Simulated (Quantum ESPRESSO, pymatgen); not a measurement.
# VN: is the PBE cell converged?

The experiment: a structure determination of VN (doi:10.3390/min10020150, 2020; from the Crystallography Open Database) gives coordinates of symmetry Fm-3m and, in the standard setting, a = 4.1328 Å, at 293 K. Of 2 other database entries left by a screen for date, conditions and known doubts (one for each paper, copies merged, outliers from papers on other subjects dropped), 2 agree within 0.3 % on the edges; their volumes differ by -0.6 to -0.3 %. The calculations give a static lattice, without the thermal and zero-point expansion that the measured cell holds, so a cell somewhat smaller than measured can be the better one. Before PBE is judged against this, how far do numerical settings move its result?

Main program and level: Quantum ESPRESSO 7.5; plane-wave DFT, scalar-relativistic, without spin-orbit coupling; levels PBE, program as each step says.

Report form: the programs' logs are mostly left out.

### Step 1. Set-up

Symmetry: Fm-3m, No. 225, cubic system. Conventional cell: a = 4.133 Å, b = 4.133 Å, c = 4.133 Å, α = 90.00°, β = 90.00°, γ = 90.00°. Nearest to V lie 6 N at 2.07 Å. N has 6 V at 2.07 Å nearest. Farther neighbours and most contacts between anions are not listed.

### Step 2. PBE, the base run (Quantum ESPRESSO, GBRV 1.5 ultrasoft)

The work starts with PBE at the base settings of this series. The cutoff is 544 eV.

pw.in reads:

```
&control
  calculation = 'vc-relax'
  pseudo_dir = './'
  outdir = './tmp'
  disk_io = 'none'
  tstress = .true.
  tprnfor = .true.
  forc_conv_thr = 3.89e-04
  etot_conv_thr = 1.0e-4
  nstep = 60
/
&system
  ibrav = 0
  nat = 2
  ntyp = 2
  ecutwfc = 40
  ecutrho = 240
  occupations = 'smearing'
  smearing = 'fd'
  degauss = 0.00367
  nspin = 2
  starting_magnetization(1) = 0.40
/
&electrons
  conv_thr = 1.0e-08
  mixing_beta = 0.4
  electron_maxstep = 120
/
&ions
/
&cell
  press_conv_thr = 0.15
/
ATOMIC_SPECIES
  V 50.941 v_pbe_v1.4.uspp.F.UPF
  N 14.007 n_pbe_v1.2.uspp.F.UPF
CELL_PARAMETERS angstrom
  0.00000000 2.06640000 2.06640000
  2.06640000 0.00000000 2.06640000
  2.06640000 2.06640000 0.00000000
ATOMIC_POSITIONS crystal
  V 0.50000000 0.50000000 0.50000000
  N 0.00000000 0.00000000 0.00000000
K_POINTS automatic
  11 11 11 0 0 0
```

Run with:

```
$ OMP_NUM_THREADS=1 mpirun -n 4 pw.x -nk 4 -in pw.in > pw.x.log
```

The job ended after 15 s (4 MPI ranks of Arm Neoverse V2, shared host; peak memory 0.24 GiB).

The steps of the relaxation:

| step | energy less that of the first step (eV) | largest force (eV/Å) | volume (Å³) |
| --- | --- | --- | --- |
| 1 | 0.0000 | 0.0000 | 17.65 |
| 2 | -0.0016 | 0.0000 | 17.32 |
| 3 | -0.0024 | 0.0000 | 17.44 |
| 4 | -0.0024 | 0.0000 | 17.44 |
| 5 | -0.0023 | 0.0000 | 17.44 |

| conventional cell, symmetrised | before | after | change |
| --- | --- | --- | --- |
| a (Å) | 4.133 | 4.117 | -0.4 % |
| b (Å) | 4.133 | 4.117 | -0.4 % |
| c (Å) | 4.133 | 4.117 | -0.4 % |
| volume (Å³/atom) | 8.82 | 8.72 | -1.2 % |

The relaxed structure:

```
V N
1.0
     0.00000    2.05826    2.05826
     2.05826    0.00000    2.05826
     2.05826    2.05826    0.00000
V N
1 1
Direct
  0.50000 0.50000 0.50000
  0.00000 0.00000 0.00000
```

Quantum ESPRESSO ends a cell relaxation with one calculation on a basis chosen anew, whose energy isn't comparable with those of the walk. The program keeps the symmetry of the start, so no distortion to lower symmetry was tested.

Conventional cell: a = 4.1165 Å (-0.39 %); volume 8.720 Å³ an atom; the starting moments died out.

PBE: volume error -1.2 %.

### Step 3. PBE, cutoff 735 eV

This run takes the base input with another plane-wave cutoff, for wavefunctions and density alike. Stress converges more slowly with the basis than energy does, so cells feel a low cutoff first.

Changes to pw.in since step 2:

```diff
@@ -15,4 +15,4 @@
   ntyp = 2
-  ecutwfc = 40
-  ecutrho = 240
+  ecutwfc = 54
+  ecutrho = 324
   occupations = 'smearing'
```

Elapsed: 20 s, on 4 MPI ranks; peak memory 0.28 GiB; 77 s of CPU time.

Conventional cell: a = 4.1159 Å (-0.41 %); volume 8.716 Å³ an atom; the starting moments died out.

PBE, cutoff 735 eV: volume error -1.2 %, against -1.2 % for PBE; the edges move by 0.02 % at most.

### Step 4. PBE, k-mesh 8×8×8

This run takes the base input with another k-mesh, to see whether the cell has converged in Brillouin-zone sampling.

Changes to pw.in since step 3:

```diff
@@ -15,4 +15,4 @@
   ntyp = 2
-  ecutwfc = 54
-  ecutrho = 324
+  ecutwfc = 40
+  ecutrho = 240
   occupations = 'smearing'
@@ -44,2 +44,2 @@
 K_POINTS automatic
-  11 11 11 0 0 0
+  8 8 8 0 0 0
```

Elapsed: 11 s, on 4 MPI ranks; peak memory 0.24 GiB; 45 s of CPU time.

Conventional cell: a = 4.1165 Å (-0.39 %); volume 8.720 Å³ an atom; the starting moments died out.

PBE, k-mesh 8×8×8: volume error -1.2 %, against -1.2 % for PBE; the edges move by 0.00 % at most.

### Step 5. PBE, cutoff 408 eV

Changes to pw.in since step 4:

```diff
@@ -15,4 +15,4 @@
   ntyp = 2
-  ecutwfc = 40
-  ecutrho = 240
+  ecutwfc = 30
+  ecutrho = 180
   occupations = 'smearing'
@@ -44,2 +44,2 @@
 K_POINTS automatic
-  8 8 8 0 0 0
+  11 11 11 0 0 0
```

Run time: 7.3 s. Hardware: 4 MPI ranks; peak memory 0.22 GiB.

Conventional cell: a = 4.0733 Å (-1.44 %); volume 8.448 Å³ an atom; the starting moments died out.

PBE, cutoff 408 eV: volume error -4.3 %, against -1.2 % for PBE; the final pressure is -4.02 GPa.

The run started with spin, lost its moment and ended off zero pressure; the cause wasn't traced, so it is left out of the comparison.

### Step 6. PBE, k-mesh 14×14×14

Changes to pw.in since step 5:

```diff
@@ -15,4 +15,4 @@
   ntyp = 2
-  ecutwfc = 30
-  ecutrho = 180
+  ecutwfc = 40
+  ecutrho = 240
   occupations = 'smearing'
@@ -44,2 +44,2 @@
 K_POINTS automatic
-  11 11 11 0 0 0
+  14 14 14 0 0 0
```

Run time: 24 s. Hardware: 4 MPI ranks; peak memory 0.25 GiB; 97 s of CPU time.

Conventional cell: a = 4.1167 Å (-0.39 %); volume 8.721 Å³ an atom; the starting moments died out.

PBE, k-mesh 14×14×14: volume error -1.2 %, against -1.2 % for PBE; the edges move by 0.00 % at most.

### Step 7. PBE (QE, PseudoDojo)

Quantum ESPRESSO runs PBE again with another set of potentials, PseudoDojo 0.4.1 norm-conserving, and a cutoff of 1143 eV that wasn't tested.

Changes to pw.in since step 6:

```diff
@@ -15,4 +15,4 @@
   ntyp = 2
-  ecutwfc = 40
-  ecutrho = 240
+  ecutwfc = 84
+  ecutrho = 336
   occupations = 'smearing'
@@ -34,4 +34,4 @@
 ATOMIC_SPECIES
-  V 50.941 v_pbe_v1.4.uspp.F.UPF
-  N 14.007 n_pbe_v1.2.uspp.F.UPF
+  V 50.941 V.upf
+  N 14.007 N.upf
 CELL_PARAMETERS angstrom
@@ -44,2 +44,2 @@
 K_POINTS automatic
-  14 14 14 0 0 0
+  11 11 11 0 0 0
```

Wall time 46 s (4 MPI ranks); peak memory 0.27 GiB.

Conventional cell: a = 4.1167 Å (-0.39 %); volume 8.721 Å³ an atom; the starting moments died out.

PBE (QE, PseudoDojo): volume error -1.2 %, against -1.2 % for PBE; the edges move by 0.00 % at most.

### Step 8. All runs together

| run | Δa (%) | ΔV (%) | wall time |
| --- | --- | --- | --- |
| PBE | -0.39 | -1.2 | 15 s |
| PBE, cutoff 735 eV | -0.41 | -1.2 | 20 s |
| PBE, k-mesh 8×8×8 | -0.39 | -1.2 | 11 s |
| PBE, k-mesh 14×14×14 | -0.39 | -1.2 | 24 s |
| PBE (QE, PseudoDojo) | -0.39 | -1.2 | 46 s |

Quantum ESPRESSO times are on 4 MPI ranks of Arm Neoverse V2, shared host.

### Step 9. Summary of results

```yaml
measured_volume: 8.824 Å³ an atom
pbe_base_settings: 8.720 Å³ an atom (-1.2 %)
range_over_the_runs_of_the_table: -1.2 to -1.2 %
```

**Reading.** Among the runs of the table, settings and potentials move the PBE volume by 0.0 points at most (PBE, cutoff 735 eV) and single edges by 0.02 %, against a volume error of -1.2 % in the base run. A denser mesh and a higher cutoff move no edge by more than 0.02 %. With other potentials the volume differs by 0.0 points (PBE (QE, PseudoDojo)); their own cutoffs and meshes weren't tested, so this compares set-ups and not programs. Thermal and zero-point motion add to the measured volume, from a few tenths of a percent in stiff or open networks to a few percent in soft salts, soft metals and crystals of the lightest elements. A static lattice lacks it, so the fair target lies below the measured volume, by an amount that wasn't calculated. The other entries differ from the reference by up to 0.6 % in volume. Carbides, nitrides and borides of transition metals are often short of the light element, which shifts the measured edge. The series held 11 more runs that this account leaves out, of which 2 used unsound settings on purpose and 1 other didn't finish. Their results may lie outside the ranges given here.

[Logs are printed without paths, hosts, clocks, repeated set-up lines and the standing remarks that a program may print on its own settings, such as how far it seeks lower states.]

[Hosts, paths, dates, database ids (printed as entryN), source tags and the programs' standing remarks are cut or masked in the printed files.]

[Quantum ESPRESSO's closing line is left out.]
